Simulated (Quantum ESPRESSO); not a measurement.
## GaP (F-43m): potentials for phonons

Wanted: the same phonon run on GaP (F-43m) at several levels.

Program: Quantum ESPRESSO 7.5. Level of theory: DFT LDA, scalar-relativistic, plane waves, PseudoDojo norm-conserving pseudopotentials. Results are calculated unless marked as measured.

**What experiment says.**

For GaP, zinc blende (literature value (Ref. 21), 300 K), “Temperature dependence of the optical phonon reflection band in GaP” (2021, arxiv:2105.06662) quotes earlier work: Raman mode (TO at Gamma) 367.3 cm⁻¹; infrared mode (TO at Gamma) 366.3 ± 0.3 cm⁻¹.

Most raw output is cut from this account.

### 1. The starting structure

Symmetry: F-43m, No. 216, cubic system. The conventional cell has a = 5.451 Å, b = 5.451 Å, c = 5.451 Å, α = 90.00°, β = 90.00°, γ = 90.00°. Nearest to Ga lie 4 P at 2.36 Å. P has 4 Ga at 2.36 Å nearest. Farther neighbours are not listed.

### 2. A probe with smearing

Before anything dear is run, a loose run with smearing shows whether this is a metal and how far the cell is from rest.

Input file probe.in:

```
&CONTROL
  calculation = 'scf'
  prefix      = 'x'
  outdir      = './tmp'
  pseudo_dir  = './pseudo'
  tprnfor     = .true.
  tstress     = .true.
  verbosity   = 'high'
/
&SYSTEM
  ibrav       = 0
  nat         = 2
  ntyp        = 2
  ecutwfc     = 80.0
  occupations = 'smearing'
  smearing    = 'gaussian'
  degauss     = 0.01
/
&ELECTRONS
  conv_thr         = 1.0d-07
  mixing_beta      = 0.7
  electron_maxstep = 100
/
ATOMIC_SPECIES
 Ga     69.7230  Ga.upf
 P      30.9738  P.upf
CELL_PARAMETERS angstrom
     0.000000000    2.725250000    2.725250000
     2.725250000    0.000000000    2.725250000
     2.725250000    2.725250000    0.000000000
ATOMIC_POSITIONS crystal
 Ga     0.000000000   0.000000000   0.000000000
 P      0.250000000   0.250000000   0.250000000
K_POINTS automatic
 6 6 6 0 0 0
```

Command:

```bash
$ OMP_NUM_THREADS=1 mpirun -n 4 pw.x -nk 4 -in probe.in > probe.out
```

It took 3 s on 4 MPI ranks of Intel Xeon Platinum 8375C at 2.90GHz (Ice Lake), shared host.

Numbers from this step:

```
volume per atom   : 20.24 Å³
pressure          : -2.911 GPa
gap on the k-mesh : 1.498 eV
```

A gap of 1.5 eV opens on this mesh, so the crystal is taken as an insulator; the start stands at -2.9 GPa.

### 3. Relaxing the cell and atoms

The relaxation runs at a cutoff a fifth above that of the response, since stress converges more slowly with the basis than frequencies do. Forces and stress are brought to rest with tight thresholds.

Input file relax.in:

```
&CONTROL
  calculation   = 'vc-relax'
  prefix        = 'x'
  outdir        = './tmp'
  pseudo_dir    = './pseudo'
  tprnfor       = .true.
  tstress       = .true.
  forc_conv_thr = 2.0d-05
  etot_conv_thr = 1.0d-07
  nstep         = 40
/
&SYSTEM
  ibrav       = 0
  nat         = 2
  ntyp        = 2
  ecutwfc     = 96
  occupations = 'fixed'
  nbnd        = 11
/
&ELECTRONS
  conv_thr         = 1.0d-11
  mixing_beta      = 0.7
  electron_maxstep = 100
/
&IONS
/
&CELL
  press_conv_thr = 0.2
/
ATOMIC_SPECIES
 Ga     69.7230  Ga.upf
 P      30.9738  P.upf
CELL_PARAMETERS angstrom
     0.000000000    2.725250000    2.725250000
     2.725250000    0.000000000    2.725250000
     2.725250000    2.725250000    0.000000000
ATOMIC_POSITIONS crystal
 Ga     0.000000000   0.000000000   0.000000000
 P      0.250000000   0.250000000   0.250000000
K_POINTS automatic
 8 8 8 0 0 0
```

Command:

```bash
$ OMP_NUM_THREADS=1 mpirun -n 4 pw.x -nk 4 -in relax.in > relax.out
```

Wall time 28 s (4 MPI ranks); 1.9 min of CPU time.

The steps of the relaxation:

```tsv
step	energy less that of the first step (eV)	largest force (eV/Å)	pressure (GPa)	volume (Å³)
1	0.0000	0.0000	-2.91	40.48
2	-0.0087	0.0000	-1.73	39.88
3	-0.0130	0.0000	0.12	39.04
4	-0.0130	0.0000	0.00	39.09
5	-0.0130	0.0000	0.00	39.09
6	-0.0130	0.0000	0.00	39.09
```

```tsv
conventional cell, symmetrised	before	after	change
a (Å)	5.451	5.387	-1.2 %
b (Å)	5.451	5.387	-1.2 %
c (Å)	5.451	5.387	-1.2 %
volume (Å³/atom)	20.24	19.55	-3.4 %
```

The relaxed structure:

```
Ga P
1.0
     0.00000    2.69373    2.69373
     2.69373    0.00000    2.69373
     2.69373    2.69373    0.00000
Ga P
1 1
Cartesian
  0.0000 0.0000 0.0000
  1.3469 1.3469 1.3469
```

The last row of the table of steps is pw.x's closing run on a basis chosen anew for the final cell, so its energy can jump.

Read from the output:

```yaml
volume_per_atom: 19.55 Å³
pressure: -0.002 GPa
gap_on_the_k_mesh: 1.438 eV
```

The volume changes by -3.4 % from the cell with which this run began.

### 4. Ground state

The response is built on this ground state, so it is converged far tighter than an energy would need. With a gap, occupations are fixed, which also allows the response to an electric field.

Input file scf.in:

```
&CONTROL
  calculation = 'scf'
  prefix      = 'x'
  outdir      = './tmp'
  pseudo_dir  = './pseudo'
  tprnfor     = .true.
  tstress     = .true.
/
&SYSTEM
  ibrav       = 0
  nat         = 2
  ntyp        = 2
  ecutwfc     = 80.0
  occupations = 'fixed'
  nbnd        = 11
/
&ELECTRONS
  conv_thr         = 1.0d-12
  mixing_beta      = 0.7
  electron_maxstep = 100
/
ATOMIC_SPECIES
 Ga     69.7230  Ga.upf
 P      30.9738  P.upf
CELL_PARAMETERS angstrom
     0.000000000    2.693731028    2.693731028
     2.693731028    0.000000000    2.693731028
     2.693731028    2.693731028    0.000000000
ATOMIC_POSITIONS crystal
 Ga     0.000000000   0.000000000   0.000000000
 P      0.250000000   0.250000000   0.250000000
K_POINTS automatic
 8 8 8 0 0 0
```

Command:

```bash
$ OMP_NUM_THREADS=1 mpirun -n 4 pw.x -nk 4 -in scf.in > scf.out
```

Wall time 6.2 s (4 MPI ranks).

This step gave:

| Quantity | Value |
| --- | --- |
| pressure | -0.02900 GPa |

The cell stands at -0.029 GPa, close enough for phonons.

### 5. Linear response at Γ

At q = 0 one unit cell holds all displacements; symmetry groups them into irreducible representations that are solved one by one. The response to a field gives ε∞ and the Born charges, which polar modes need.

Input file ph.in:

```
phonons
&INPUTPH
  prefix = 'x'
  outdir = './tmp'
  fildyn = 'g.dyn'
  tr2_ph = 1.0d-18
  epsil  = .true.
/
0.000000000000 0.000000000000 0.000000000000
```

Command:

```bash
$ OMP_NUM_THREADS=1 mpirun -n 4 ph.x -nk 4 -in ph.in > ph.out
```

Run time: 2.5 min. Hardware: 4 MPI ranks.

This step gave:

* miss of the charge sum rule: 0.1196 e
* largest acoustic frequency at the zone centre before the sum rule: 1.67 cm⁻¹
* highest optical zone-centre mode (no LO-TO term): 365.2 cm⁻¹
* lowest optical zone-centre mode: 365.2 cm⁻¹
* mean high-frequency dielectric constant: 11.59
* largest Born charge in size (third of the trace): 2.161 e

Born charge (rows field, columns displacement), before the sum rule (e), principal values of the symmetric part by kind of site:

```tsv
atom	atoms with these values	low	middle	high	mean
Ga1	1	2.04	2.04	2.04	2.04
P2	1	-2.16	-2.16	-2.16	-2.16
```

In full for Ga1:

```
2.04 0.00 0.00
0.00 2.04 0.00
0.00 0.00 2.04
```

High-frequency dielectric tensor:

```
11.59  0.00  0.00
 0.00 11.59  0.00
 0.00  0.00 11.59
```

The acoustic modes at Γ come out as far as 1.7 cm⁻¹ from zero, where they should vanish, a small numerical error; the Born charges miss their sum rule by 0.12 e, too much: mesh or cutoff is short for the field response.

### 6. Modes with the sum rule

A rigid shift of the crystal must cost nothing, but grids and finite bases break this; the acoustic sum rule is imposed before the matrix is diagonalised again. With Born charges the intensities follow, and the static dielectric tensor.

Input file dynmat.in:

```
&INPUT
  fildyn = 'g.dyn'
  asr    = 'simple'
  fileig = 'dynmat.eig'
  lperm  = .true.
/
```

Command:

```bash
$ dynmat.x -in dynmat.in > dynmat.out
```

It took 0.6 s on 1 thread.

This step gave:

| Quantity | Value |
| --- | --- |
| mean static dielectric constant | 13.53 |

Unit eigenvectors of the mass-weighted matrix after the sum rule; no LO-TO term. The modes at Γ (shares of kinetic energy by element, %):

```tsv
mode	frequency (cm⁻¹)	symmetry	Ga %	P %
1	0.0	acoustic	69	31
2	0.0	acoustic	69	31
3	0.0	acoustic	69	31
4	365.2	T2	31	69
5	365.2	T2	31	69
6	365.2	T2	31	69
```

Displacements in mode 4 (365.2 cm⁻¹), the largest set to 1:
```
Ga1  0.00 -0.44  0.00
P2   0.00  1.00  0.00
```

Degenerate modes summed, no LO-TO term. Infrared lines, with heights relative to the strongest:

```tsv
position (cm⁻¹)	lines merged	label	IR intensity, relative
365	3	T2	100
```

Static dielectric tensor (ions relaxed, fixed cell):

```
13.53  0.00  0.00
 0.00 13.53  0.00
 0.00  0.00 13.53
```

The rule moves no optical mode by more than 0.1 cm⁻¹.

### 7. The LO-TO splitting (1 0 0)

A longitudinal polar mode sets up a macroscopic field that stiffens it; the term hangs on the direction from which q goes to zero.

Input file dynmat.in:

```
&INPUT
  fildyn = 'g.dyn'
  asr    = 'simple'
  fileig = 'dynmat.eig'
  q(1)   = 1.0
  q(2)   = 0.0
  q(3)   = 0.0
/
```

Command:

```bash
$ dynmat.x -in dynmat.in > dynmat.out
```

The job ended after 0.61 s (1 thread).

This step gave:

```
highest mode moved by the LO-TO term : 394.7 cm⁻¹
```

Zone-centre frequencies as printed; negative means imaginary. Modes:

```tsv
mode	frequency (cm⁻¹)
1	0
2	0
3	0
4	365.2
5	365.2
6	394.7
```

The field moves one mode, from 365 to 395 cm⁻¹; the others stay.

### 8. Relaxation, LDA, JTH PAW

Each level has its own equilibrium cell, and frequencies belong to that cell.

The potential files change with the level, under the same file names as before.

This step: DFT LDA, scalar-relativistic, plane waves, JTH PAW pseudopotentials (Quantum ESPRESSO 7.5).

relax.in, as its differences from that of step 3:

```diff
@@ -15,3 +15,4 @@
   ntyp        = 2
-  ecutwfc     = 96
+  ecutwfc     = 60
+  ecutrho     = 300.0
   occupations = 'fixed'
@@ -33,5 +34,5 @@
 CELL_PARAMETERS angstrom
-     0.000000000    2.725250000    2.725250000
-     2.725250000    0.000000000    2.725250000
-     2.725250000    2.725250000    0.000000000
+     0.000000000    2.693731028    2.693731028
+     2.693731028    0.000000000    2.693731028
+     2.693731028    2.693731028    0.000000000
 ATOMIC_POSITIONS crystal
```

Command:

```bash
$ OMP_NUM_THREADS=1 mpirun -n 4 pw.x -nk 4 -in relax.in > relax.out
```

Elapsed: 18 s, on 4 MPI ranks.

Little changed from the start: no atom moved by 0.005 Å and no cell edge by 0.1 %.

This step gave:

* volume per atom: 19.59 Å³
* pressure: 0.004 GPa
* gap on the k-mesh: 1.431 eV

The volume changes by +0.2 % from the cell with which this run began.

### 9. Ground state, LDA, JTH PAW

scf.in, as its differences from that of step 4:

```diff
@@ -12,3 +12,4 @@
   ntyp        = 2
-  ecutwfc     = 80.0
+  ecutwfc     = 50.0
+  ecutrho     = 250.0
   occupations = 'fixed'
@@ -25,5 +26,5 @@
 CELL_PARAMETERS angstrom
-     0.000000000    2.693731028    2.693731028
-     2.693731028    0.000000000    2.693731028
-     2.693731028    2.693731028    0.000000000
+     0.000000000    2.695570076    2.695570076
+     2.695570076    0.000000000    2.695570076
+     2.695570076    2.695570076    0.000000000
 ATOMIC_POSITIONS crystal
```

Command:

```bash
$ OMP_NUM_THREADS=1 mpirun -n 4 pw.x -nk 4 -in scf.in > scf.out
```

Elapsed: 4.6 s, on 4 MPI ranks; 18 s of CPU time.

This step gave:

```
pressure : -0.074 GPa
```

### 10. Zone-centre response, LDA, JTH PAW

It starts from a fresh copy of the ground state of step 9.

ph.in is that of step 5.

Command:

```bash
$ OMP_NUM_THREADS=1 mpirun -n 4 ph.x -nk 4 -in ph.in > ph.out
```

Run time: 54 s. Hardware: 4 MPI ranks.

Numbers from this step:

* miss of the charge sum rule: 0.1299 e
* largest acoustic frequency at the zone centre before the sum rule: 0.46 cm⁻¹
* highest optical zone-centre mode (no LO-TO term): 364.8 cm⁻¹
* lowest optical zone-centre mode: 364.8 cm⁻¹
* mean high-frequency dielectric constant: 11.57
* largest Born charge in size (third of the trace): 2.178 e

Born charge (rows field, columns displacement), before the sum rule (e), principal values of the symmetric part by kind of site:

```tsv
atom	atoms with these values	low	middle	high	mean
Ga1	1	2.05	2.05	2.05	2.05
P2	1	-2.18	-2.18	-2.18	-2.18
```

In full for Ga1:

```
2.05 0.00 0.00
0.00 2.05 0.00
0.00 0.00 2.05
```

The acoustic modes at Γ come out as far as 0.5 cm⁻¹ from zero, where they should vanish, a small numerical error; the Born charges miss their sum rule by 0.13 e, too much: mesh or cutoff is short for the field response.

### 11. Zone-centre analysis, LDA, JTH PAW

Input file dynmat.in:

```
&INPUT
  fildyn = 'g.dyn'
  asr    = 'simple'
  fileig = 'dynmat.eig'
  lperm  = .true.
/
```

Command:

```bash
$ dynmat.x -in dynmat.in > dynmat.out
```

Elapsed: 0.56 s, on 1 thread.

Unit eigenvectors of the mass-weighted matrix after the sum rule; no LO-TO term. Modes at Γ, with each element's share of the kinetic energy:

```tsv
mode	frequency (cm⁻¹)	symmetry	Ga %	P %
1	0.0	acoustic	69	31
2	0.0	acoustic	69	31
3	0.0	acoustic	69	31
4	364.8	T2	31	69
5	364.8	T2	31	69
6	364.8	T2	31	69
```

With LDA and JTH PAW the highest optical mode lies at 365 cm⁻¹, -0.1 % from the first level, in a cell 0.2 % larger.

### 12. Modes along a direction of q (0 0 1)

Input file dynmat.in:

```
&INPUT
  fildyn = 'g.dyn'
  asr    = 'simple'
  fileig = 'dynmat.eig'
  q(1)   = 0.0
  q(2)   = 0.0
  q(3)   = 1.0
/
```

Command:

```bash
$ dynmat.x -in dynmat.in > dynmat.out
```

It took 0.55 s on 1 thread.

Read from the output:

| Item | Value |
| --- | --- |
| highest mode moved by the LO-TO term | 394.6 cm⁻¹ |

Zone-centre frequencies as printed; negative means imaginary. Modes:

```tsv
mode	frequency (cm⁻¹)
1	0
2	0
3	0
4	364.8
5	364.8
6	394.6
```

The field moves one mode, from 365 to 395 cm⁻¹; the others stay.

### 13. All levels side by side

Simple sum rule. Levels:

```tsv
functional	potentials	ecutwfc (Ry)	k mesh	volume (Å³/atom)	pressure (GPa)	gap (eV)	optical mode 1 (cm⁻¹)	optical mode 2 (cm⁻¹)	optical mode 3 (cm⁻¹)	mean ε∞	CPU time (s)
LDA	PseudoDojo norm-conserving	80	8x8x8	19.55	-0.03	1.438	365.2	365.2	365.2	11.59	611.8
LDA	JTH PAW	50	8x8x8	19.59	-0.07	1.431	364.8	364.8	364.8	11.57	233.8
```

### 14. What came out

```yaml
space_group_after_relaxation: F-43m
volume_per_atom: 19.5 Å³
gap_on_the_k_mesh: 1.44 eV
highest_optical_zone_centre_mode_no_lo_to_term: 365.2 cm⁻¹
highest_mode_moved_by_the_lo_to_term_probably_not_converged_in_the_k_mesh: 394.7 cm⁻¹
mean_high_frequency_dielectric_constant_probably_not_converged_in_the_k_mesh: 11.6
largest_born_charge_in_size_third_of_the_trace_probably_not_converged_in_the_k_mesh: 2.16 e
mean_static_dielectric_constant_probably_not_converged_in_the_k_mesh: 13.5
imaginary_optical_modes_at_the_zone_centre_first_level_no_q_mesh_in_this_session: none
highest_listed_optical_mode_lda_with_pseudodojo_nc: 365.2 cm⁻¹
highest_listed_optical_mode_lda_with_jth_paw: 364.8 cm⁻¹
```

**Reading.** Counted from their means, the levels span 0.2 % in volume and 0.1 % in the highest listed mode, with one functional throughout. Left out of this account: PBE with PseudoDojo NC, since it is gradient-corrected and no frozen-mode check or second program bears its response out. What is said of the levels holds for those shown. At the LDA level the optical modes of GaP (F-43m) at the zone centre (no LO-TO term) lie at 365 cm⁻¹. Along the directions run, the highest mode that the macroscopic field moves lies at 395 cm⁻¹. Lattice motion raises the mean dielectric constant from 11.59 to 13.53. The Born charges miss their sum rule by 0.12 e, a sign that the k mesh or the cutoff is short for the field response. ε∞, the Born charges and what follows from them are probably not converged in the k mesh. The Lyddane-Sachs-Teller relation holds: (ωLO/ωTO)² is 1.17 and ε₀/ε∞ is 1.17. These are harmonic frequencies at zero temperature: anharmonic shifts and linewidths and thermal expansion are left out.

Comparison with the measured values:

| quantity | measured | LDA PseudoDojo norm-conserving, Quantum ESPRESSO | LDA JTH, Quantum ESPRESSO |
| --- | --- | --- | --- |
| Raman mode, TO at Gamma (cm⁻¹) | 367.3 | 365 (-0.6 %) | 365 (-0.7 %) |
| infrared mode, TO at Gamma (cm⁻¹) | 366.3 | 365 (-0.3 %) | 365 (-0.4 %) |

Measured values from arxiv:2105.06662 (2021).

How well it matches: The Raman mode is off by -0.6 % at LDA PseudoDojo norm-conserving, Quantum ESPRESSO: good agreement. The infrared mode is off by -0.3 % at LDA PseudoDojo norm-conserving, Quantum ESPRESSO: good agreement. The grades are ours: good and fair within 3 and 7 % for the Raman mode and 3 and 7 % for the infrared mode. Zero-point motion and thermal expansion (measured at up to 300 K) are not in the computed Raman mode and infrared mode. Limits of convergence are named above.

[Host names and launcher messages were left out of these logs when they were recorded.]

[Logs are printed without paths, hosts, clocks, repeated set-up lines and the standing remarks that a program may print on its own settings, such as how far it seeks lower states.]

[Hosts, paths, dates, database ids (printed as entryN), source tags and the programs' standing remarks are cut or masked in the printed files.]
